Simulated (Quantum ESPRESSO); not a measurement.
# AlAs (F-43m): phonons by level of theory, part 3 of 4

Aim: how far do the phonons of AlAs (F-43m) hang on the functional and the potentials?

Quantum ESPRESSO 7.5; DFT LDA, scalar-relativistic, plane waves, GBRV ultrasoft pseudopotentials.

So far, highest optical zone-centre mode (no LO-TO term) (cm⁻¹): step 6 (modes with the sum rule) 360.

### Step 9. Self-consistent run for the response, PBE, GBRV ultrasoft

Level of this step: DFT PBE, scalar-relativistic, plane waves, GBRV ultrasoft pseudopotentials (Quantum ESPRESSO).

scf.in reads:

```
&CONTROL
  calculation = 'scf'
  prefix      = 'x'
  outdir      = './tmp'
  pseudo_dir  = './pseudo'
  tprnfor     = .true.
  tstress     = .true.
/
&SYSTEM
  ibrav       = 0
  nat         = 2
  ntyp        = 2
  ecutwfc     = 40.0
  ecutrho     = 240.0
  occupations = 'fixed'
  nbnd        = 6
/
&ELECTRONS
  conv_thr         = 1.0d-12
  mixing_beta      = 0.7
  electron_maxstep = 100
/
ATOMIC_SPECIES
 Al     26.9815  Al.upf
 As     74.9216  As.upf
CELL_PARAMETERS angstrom
     0.000000000    2.866930169    2.866930169
     2.866930169    0.000000000    2.866930169
     2.866930169    2.866930169    0.000000000
ATOMIC_POSITIONS crystal
 Al     0.000000000   0.000000000   0.000000000
 As     0.250000000   0.250000000   0.250000000
K_POINTS automatic
 8 8 8 0 0 0
```

Run with:

```sh
$ OMP_NUM_THREADS=1 mpirun -n 4 pw.x -nk 4 -in scf.in > scf.out
```

Log:

```text
[banners, grids, parts of the stress and lines that vanish by symmetry left out]
[banner, memory and clock lines left out]
Program PWSCF v.7.5

[...]
kinetic-energy cutoff     =      40.0000  Ry
     charge density cutoff     =     240.0000  Ry
     scf convergence threshold =      1.0E-12
[...]
Exchange-correlation= SLA  PW   PBE  PBE
                           (   1   4   3   4   0   0   0)
[...]
24 Sym. Ops. (no inversion) found
[...]
number of k points=    29
[...]
End of self-consistent calculation
[...]
highest occupied, lowest unoccupied level (ev):     4.5223    6.0170
!    total energy              =     -47.05129940 Ry
[...]
convergence has been achieved in  12 iterations
[...]
atom    1 type  1   force =    -0.00000000   -0.00000000    0.00000000
     atom    2 type  2   force =    -0.00000000   -0.00000000   -0.00000000
     Total force =     0.000000     Total SCF correction =     0.000000
[...]
total   stress  (Ry/bohr**3)                   (kbar)     P=       -0.06
[...]
XML data file, charge density, pseudopotentials, collected wavefunctions
```

The job ended after 3.1 s (4 MPI ranks of Arm Neoverse V1, shared host).

Numbers from this step:

```yaml
pressure: -0.006000 GPa
```

### Step 10. Zone-centre response, PBE, GBRV ultrasoft

It starts from a fresh copy of the ground state of step 9.

ph.in reads:

```
phonons
&INPUTPH
  prefix = 'x'
  outdir = './tmp'
  fildyn = 'g.dyn'
  tr2_ph = 1.0d-18
  epsil  = .true.
/
0.000000000000 0.000000000000 0.000000000000
```

Run with:

```sh
$ OMP_NUM_THREADS=1 mpirun -n 4 ph.x -nk 4 -in ph.in > ph.out
```

Log:

```text
[banners, grids, parts of the stress and lines that vanish by symmetry left out]
[banner, memory and clock lines left out]
Program PHONON v.7.5

[...]
Exchange-correlation= PBE
                           (   1   4   3   4   0   0   0)
[...]
kinetic-energy cut-off    =      40.0000  Ry
     charge density cut-off    =     240.0000  Ry
     convergence threshold     =      1.0E-18
[...]
Exchange-correlation= PBE
                           (   1   4   3   4   0   0   0)
[...]
q = (   0.0000000   0.0000000   0.0000000 )
     25 Sym.Ops. (with q -> -q+G )
     G cutoff =  356.8728  (  19891 G-vectors)     FFT grid: ( 40, 40, 40)
     G cutoff =  237.9152  (  10969 G-vectors)  smooth grid: ( 32, 32, 32)
     number of k points=    29
[...]
Mode symmetry, T_d (-43m)  point group:
[...]
Dielectric constant
[...]
End of electric fields calculation
          Dielectric constant in cartesian axis
[...]
Ey  (        0.00000        2.13805       -0.00000 )
      Ez  (       -0.00000       -0.00000        2.13805 )
           atom    2  As    Mean Z*:       -2.21462
      Ex  (       -2.21462        0.00000       -0.00000 )
      Ey  (        0.00000       -2.21462       -0.00000 )
      Ez  (       -0.00000       -0.00000       -2.21462 )
          Effective charges Sum: Mean:       -0.07657
[...]
Effective charges (d Force / dE) in cartesian axis with asr applied:
           atom    1  Al    Mean Z*:        2.17633
[...]
atom    2  As    Mean Z*:       -2.17633
[...]
q = (    0.000000000   0.000000000   0.000000000 )
[...]
freq (    1) =      -0.090160 [THz] =      -3.007414 [cm-1]
     freq (    2) =      -0.090160 [THz] =      -3.007414 [cm-1]
     freq (    3) =      -0.090160 [THz] =      -3.007414 [cm-1]
     freq (    4) =      10.388130 [THz] =     346.510709 [cm-1]
     freq (    5) =      10.388130 [THz] =     346.510709 [cm-1]
     freq (    6) =      10.388130 [THz] =     346.510709 [cm-1]
[...]
Mode symmetry, T_d (-43m)  point group:
     freq (   1-   3) =         -3.0  [cm-1]   --> T_2  G_15 P_4   I+R
     freq (   4-   6) =        346.5  [cm-1]   --> T_2  G_15 P_4   I+R
```

The job ended after 30 s (4 MPI ranks; 1.9 min of CPU time).

Read from the output:

```yaml
miss_of_the_charge_sum_rule: 0.07657 e
largest_acoustic_frequency_at_the_zone_centre_before_the_sum_rule: -3.01 cm⁻¹
highest_optical_zone_centre_mode_no_lo_to_term: 346.5 cm⁻¹
lowest_optical_zone_centre_mode: 346.5 cm⁻¹
mean_high_frequency_dielectric_constant: 10.14
largest_born_charge_in_size_third_of_the_trace: 2.215 e
```

Born charge (rows field, columns displacement), before the sum rule (e), principal values of the symmetric part by kind of site:

```
atom  atoms with these values    low  middle   high   mean
 Al1                        1   2.14    2.14   2.14   2.14
 As2                        1  -2.21   -2.21  -2.21  -2.21
```

In full for Al1:

```
2.14 0.00 0.00
0.00 2.14 0.00
0.00 0.00 2.14
```

The acoustic modes at Γ come out as far as 3.0 cm⁻¹ from zero, where they should vanish, a small numerical error; the Born charges miss their sum rule by 0.077 e, too much: mesh or cutoff is short for the field response.

### Step 11. Modes with the sum rule, PBE, GBRV ultrasoft

dynmat.in reads:

```
&INPUT
  fildyn = 'g.dyn'
  asr    = 'simple'
  fileig = 'dynmat.eig'
  lperm  = .true.
/
```

Run with:

```sh
$ dynmat.x -in dynmat.in > dynmat.out
```

Log:

```text
[banners, grids, parts of the stress and lines that vanish by symmetry left out]
[banner, memory and clock lines left out]
Program DYNMAT v.7.5

     Reading Dynamical Matrix from file g.dyn
     ...Force constants read
     ...epsilon and Z* read
     A direction for q was not specified:TO-LO splitting will be absent

     Polarizability (A^3 units)
     multiply by 0.247201 for Clausius-Mossotti correction
        34.262711   -0.000000    0.000000
         0.000000   34.262711   -0.000000
[...]
IR activities are in (D/A)^2/amu units

# mode   [cm-1]    [THz]      IR
    1     -0.00   -0.0000    0.0000
    2     -0.00   -0.0000    0.0000
    3     -0.00   -0.0000    0.0000
    4    346.54   10.3889    5.5085
    5    346.54   10.3889    5.5085
    6    346.54   10.3889    5.5085

Electronic dielectric permittivity tensor (relative, adimensional)
[...]
... with zone-center polar mode contributions
[...]
0.000000   12.211772    0.000000
         0.000000    0.000000   12.211772
```

Run time: 0.45 s. Hardware: 1 thread.

Read from the output:

* mean static dielectric constant: 12.21

Unit eigenvectors of the mass-weighted matrix after the sum rule; no LO-TO term. The modes at Γ (shares of kinetic energy by element, %):

```
mode  frequency (cm⁻¹)  symmetry  Al %  As %
   1               0.0  acoustic    26    74
   2               0.0  acoustic    26    74
   3               0.0  acoustic    26    74
   4             346.5        T2    74    26
   5             346.5        T2    74    26
   6             346.5        T2    74    26
```

With PBE and GBRV ultrasoft the highest optical mode lies at 347 cm⁻¹, -3.8 % from the first level, in a cell 5.3 % larger.

### Step 12. Check by a frozen phonon, PBE, GBRV ultrasoft

The atoms are moved along one mode, by 0.015 Å at most in any Cartesian component, and the restoring forces give its frequency without the response code: a check of the response kernel of this functional.

frozen.in, as its differences from scf.in of step 9:

```diff
@@ -6,3 +6,2 @@
   tprnfor     = .true.
-  tstress     = .true.
 /
@@ -18,3 +17,3 @@
 &ELECTRONS
-  conv_thr         = 1.0d-12
+  conv_thr         = 1.0d-11
   mixing_beta      = 0.7
@@ -30,4 +29,4 @@
 ATOMIC_POSITIONS crystal
- Al     0.000000000   0.000000000   0.000000000
- As     0.250000000   0.250000000   0.250000000
+ Al     0.002616039  -0.002616039   0.002616039
+ As     0.249057873   0.250942127   0.249057873
 K_POINTS automatic
```

Run with:

```sh
$ OMP_NUM_THREADS=1 mpirun -n 4 pw.x -nk 4 -in frozen.in > frozen.out
```

Log:

```text
[banners, grids, parts of the stress and lines that vanish by symmetry left out]
[banner, memory and clock lines left out]
Program PWSCF v.7.5

     Message from routine setup:
     using ibrav=0 with symmetry is DISCOURAGED, use correct ibrav instead

     G-vector sticks info

     bravais-lattice index     =            0
     lattice parameter (alat)  =       7.6618  a.u.
     unit-cell volume          =     318.0372 (a.u.)^3
     number of atoms/cell      =            2
     number of atomic types    =            2
     number of electrons       =         8.00
     number of Kohn-Sham states=            6
     kinetic-energy cutoff     =      40.0000  Ry
     charge density cutoff     =     240.0000  Ry
     scf convergence threshold =      1.0E-11
     mixing beta               =       0.7000
     number of iterations used =            8  plain     mixing
     Exchange-correlation= SLA  PW   PBE  PBE
                           (   1   4   3   4   0   0   0)

     celldm(1)=   7.661803  celldm(2)=   0.000000  celldm(3)=   0.000000
     celldm(4)=   0.000000  celldm(5)=   0.000000  celldm(6)=   0.000000

     crystal axes: (cart. coord. in units of alat)
               a(1) = (   0.000000   0.707107   0.707107 )
               a(2) = (   0.707107   0.000000   0.707107 )
               a(3) = (   0.707107   0.707107   0.000000 )

     reciprocal axes: (cart. coord. in units 2 pi/alat)
               b(1) = ( -0.707107  0.707107  0.707107 )
               b(2) = (  0.707107 -0.707107  0.707107 )
               b(3) = (  0.707107  0.707107 -0.707107 )

     PseudoPot. # 1 for Al read from file:
     ./pseudo/Al.upf
     Pseudo is Ultrasoft + core correction, Zval =  3.0
     Using radial grid of  893 points,  3 beta functions with:
                l(1) =   0
                l(2) =   1
                l(3) =   2
     Q(r) pseudized with  8 coefficients,  rinner =    0.900   0.900   0.900
                                                       0.900   0.900

     PseudoPot. # 2 for As read from file:
     ./pseudo/As.upf
     Pseudo is Ultrasoft + core correction, Zval =  5.0
     Using radial grid of  875 points,  6 beta functions with:
                l(1) =   0
                l(2) =   0
                l(3) =   1
                l(4) =   1
                l(5) =   2
                l(6) =   2
     Q(r) pseudized with  8 coefficients,  rinner =    1.300   1.300   1.300
                                                       1.300   1.300

     atomic species   valence    mass     pseudopotential
     Al                3.00    26.98150     Al( 1.00)
     As                5.00    74.92160     As( 1.00)

      4 Sym. Ops. (no inversion) found

   Cartesian axes

     site n.     atom                  positions (alat units)
         1        Al     tau(   1) = (   0.0000000   0.0036996   0.0000000  )
         2        As     tau(   2) = (   0.3535534   0.3522210   0.3535534  )

     number of k points=    95
                       cart. coord. in units 2pi/alat
        k(    1) = (   0.0000000   0.0000000   0.0000000), wk =   0.0039062
        k(    2) = (   0.0883883   0.0883883  -0.0883883), wk =   0.0156250
        k(    3) = (   0.1767767   0.1767767  -0.1767767), wk =   0.0156250
        [... further k-points left out ...]

     Dense  grid:    19891 G-vectors     FFT dimensions: (  40,  40,  40)

     Smooth grid:    10969 G-vectors     FFT dimensions: (  32,  32,  32)

     Initial potential from superposition of free atoms

     starting charge       7.9973, renormalised to       8.0000
     Starting wfcs are    8 randomized atomic wfcs

     per-process dynamical memory:    21.8 Mb

     Self-consistent Calculation

     iteration #  1     ecut=    40.00 Ry     beta= 0.70
     Davidson diagonalization with overlap
     ethr =  1.00E-02,  avg # of iterations =  2.9

     Threshold (ethr) on eigenvalues was too large:
     Diagonalizing with lowered threshold

     Davidson diagonalization with overlap
     ethr =  7.89E-04,  avg # of iterations =  1.1

     total energy              =     -47.03891934 Ry
     estimated scf accuracy    <       0.06417380 Ry

     iteration #  2     ecut=    40.00 Ry     beta= 0.70
     Davidson diagonalization with overlap
     ethr =  8.02E-04,  avg # of iterations =  2.0

     total energy              =     -47.04972362 Ry
     estimated scf accuracy    <       0.00811848 Ry

     iteration #  3     ecut=    40.00 Ry     beta= 0.70
     Davidson diagonalization with overlap
     ethr =  1.01E-04,  avg # of iterations =  2.9

     total energy              =     -47.05113097 Ry
     estimated scf accuracy    <       0.00037336 Ry

     iteration #  4     ecut=    40.00 Ry     beta= 0.70
     Davidson diagonalization with overlap
     c_bands:  1 eigenvalues not converged
     c_bands:  1 eigenvalues not converged
     c_bands:  1 eigenvalues not converged
     ethr =  4.67E-06,  avg # of iterations =  5.0

     total energy              =     -47.05115351 Ry
     estimated scf accuracy    <       0.00002925 Ry

     iteration #  5     ecut=    40.00 Ry     beta= 0.70
     Davidson diagonalization with overlap
     c_bands:  1 eigenvalues not converged
     ethr =  3.66E-07,  avg # of iterations =  3.2

     total energy              =     -47.05116339 Ry
     estimated scf accuracy    <       0.00000025 Ry

     iteration #  6     ecut=    40.00 Ry     beta= 0.70
     Davidson diagonalization with overlap
     ethr =  3.08E-09,  avg # of iterations =  7.7

     total energy              =     -47.05116543 Ry
     estimated scf accuracy    <       0.00000011 Ry

     iteration #  7     ecut=    40.00 Ry     beta= 0.70
     Davidson diagonalization with overlap
     ethr =  1.32E-09,  avg # of iterations =  1.6

     total energy              =     -47.05116544 Ry
     estimated scf accuracy    <       0.00000001 Ry

     iteration #  8     ecut=    40.00 Ry     beta= 0.70
     Davidson diagonalization with overlap
     ethr =  1.85E-10,  avg # of iterations =  2.9

     total energy              =     -47.05116544 Ry
     estimated scf accuracy    <          1.2E-10 Ry

     iteration #  9     ecut=    40.00 Ry     beta= 0.70
     Davidson diagonalization with overlap
     ethr =  1.50E-12,  avg # of iterations =  6.8

     total energy              =     -47.05116544 Ry
     estimated scf accuracy    <          2.1E-10 Ry

     iteration # 10     ecut=    40.00 Ry     beta= 0.70
     Davidson diagonalization with overlap
     ethr =  1.50E-12,  avg # of iterations =  2.0

     End of self-consistent calculation

          k = 0.0000 0.0000 0.0000 (  1363 PWs)   bands (ev):

    -7.1547   4.4654   4.5229   4.5779   6.2559   8.7062

          k = 0.0884 0.0884-0.0884 (  1366 PWs)   bands (ev):

    -7.0096   3.1183   4.3114   4.3866   7.0557   8.9857

     [... levels at further k-points left out ...]

     highest occupied, lowest unoccupied level (ev):     4.5779    6.0146

!    total energy              =     -47.05116544 Ry
     estimated scf accuracy    <          2.4E-12 Ry

     The total energy is the sum of the following terms:
     one-electron contribution =       3.73071980 Ry
     hartree contribution      =       1.68239360 Ry
     xc contribution           =     -35.85762087 Ry
     ewald contribution        =     -16.60665797 Ry

     convergence has been achieved in  10 iterations

     Forces acting on atoms (cartesian axes, Ry/au):

     atom    1 type  1   force =    -0.00000000   -0.00694846    0.00000000
     atom    2 type  2   force =     0.00000000    0.00694846   -0.00000000

     Total force =     0.009827     Total SCF correction =     0.000000

     XML data file, charge density, pseudopotentials, collected wavefunctions
```

Elapsed: 4.9 s, on 4 MPI ranks; 19 s of CPU time.

This step gave:

| Property | Result |
| --- | --- |
| gap on the k-mesh | 1.437 eV |
| frequency from the forces | 346.5 cm⁻¹ |
| frequency from linear response | 346.5 cm⁻¹ |

The forces give 346.5 cm⁻¹ against 346.5 cm⁻¹ from linear response after the sum rule.

### Step 13. Modes along a direction of q (0 0 1)

dynmat.in reads:

```
&INPUT
  fildyn = 'g.dyn'
  asr    = 'simple'
  fileig = 'dynmat.eig'
  q(1)   = 0.0
  q(2)   = 0.0
  q(3)   = 1.0
/
```

Run with:

```sh
$ dynmat.x -in dynmat.in > dynmat.out
```

Log:

```text
[banner, memory and clock lines left out]
Program DYNMAT v.7.5

     Reading Dynamical Matrix from file g.dyn
     ...Force constants read
     ...epsilon and Z* read

     Polarizability (A^3 units)
     multiply by 0.247201 for Clausius-Mossotti correction
        34.262711   -0.000000    0.000000
         0.000000   34.262711   -0.000000
        -0.000000   -0.000000   34.262711

     IR activities are in (D/A)^2/amu units

# mode   [cm-1]    [THz]      IR
    1     -0.00   -0.0000    0.0000
    2      0.00    0.0000    0.0000
    3      0.00    0.0000    0.0000
    4    346.54   10.3889    5.5085
    5    346.54   10.3889    5.5085
    6    380.37   11.4033    5.5085
```

It took 0.46 s on 1 thread.

This step gave:

```
highest mode moved by the LO-TO term : 380.4 cm⁻¹
```

Zone-centre frequencies as printed; negative means imaginary. Modes:

```
mode  frequency (cm⁻¹)
   1                 0
   2                 0
   3                 0
   4             346.5
   5             346.5
   6             380.4
```

The field moves one mode, from 346 to 380 cm⁻¹; the others stay.

[end of part 3 of 4]

[Host names and launcher messages were left out of these logs when they were recorded.]

[Logs are printed without paths, hosts, clocks, repeated set-up lines and the standing remarks that a program may print on its own settings, such as how far it seeks lower states.]

[Hosts, paths, dates, database ids (printed as entryN), source tags and the programs' standing remarks are cut or masked in the printed files.]
